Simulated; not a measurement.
In doubt: masses and optical values from hybrid runs of this build are listed as unsure (in some of the runs), which bears on the screening that GW takes from such a start.

SnS2 (P6_3mc), computed twice by G0W0.

```yaml
crystal:
  lattice:
    - [3.67585, 0.00000, 0.00000]
    - [-1.83792, 3.18338, 0.00000]
    - [0.00000, 0.00000, 12.33895]
  atoms:
    - { symbol: Sn, position: [0.33333, 0.66667, 0.62501] }
    - { symbol: Sn, position: [0.66667, 0.33333, 0.12501] }
    - { symbol: S, position: [0.66667, 0.33333, 0.74340] }
    - { symbol: S, position: [0.33333, 0.66667, 0.24340] }
    - { symbol: S, position: [0.00000, 0.00000, 0.00659] }
    - { symbol: S, position: [0.00000, 0.00000, 0.50659] }
```

The cell and positions are those that the Materials Project relaxed with its own functionals (PBE, PBE+U or r2SCAN), kept fixed. This is not the form that SnS2 usually takes at ambient conditions.

The first (start HSE06, 6×6×2 mesh, 497 empty bands, screening to 132 eV, PAW set soft_1 files; 1 × NVIDIA H100 80GB HBM3 (shared by 3 runs) with 4 threads of AMD EPYC 7R13 (Zen 3), shared host) gave, on its mesh: starting gap 2.24 eV, G0W0 gap 2.66 eV, RPA ε∞ (mean) 5.30, 65 s.

The second gave: starting gap 1.23 eV, G0W0 gap 2.15 eV, RPA ε∞ (mean) 7.41, 55 s.

Question: What was changed in the input? Choose among start, files, mesh, bands and cutoff, frequency model or another key.

Changed: start from HSE06 to LDA and files from PAW set soft_1 to hard PAW. A jump of this size in the start, with ε∞ moving the other way, marks another functional. Other changes could give like numbers; this is the one that was made.

Limits: not at the basis limit; no spin-orbit coupling.

[Paths, hosts, dates, memory and timing lines, banners, echoed tables and standing remarks are left out of the program output.]

[Logs are printed without paths, hosts, clocks, repeated set-up lines and the standing remarks that a program may print on its own settings, such as how far it seeks lower states.]

[Runs of the session that timed out or met a known fault of the program may be left out.]

[Cells called generated may have been cut or substituted from an entry of the Crystallography Open Database or the Materials Project.]

[Hosts, paths, dates, database ids (printed as entryN), source tags and the programs' standing remarks are cut or masked in the printed files.]
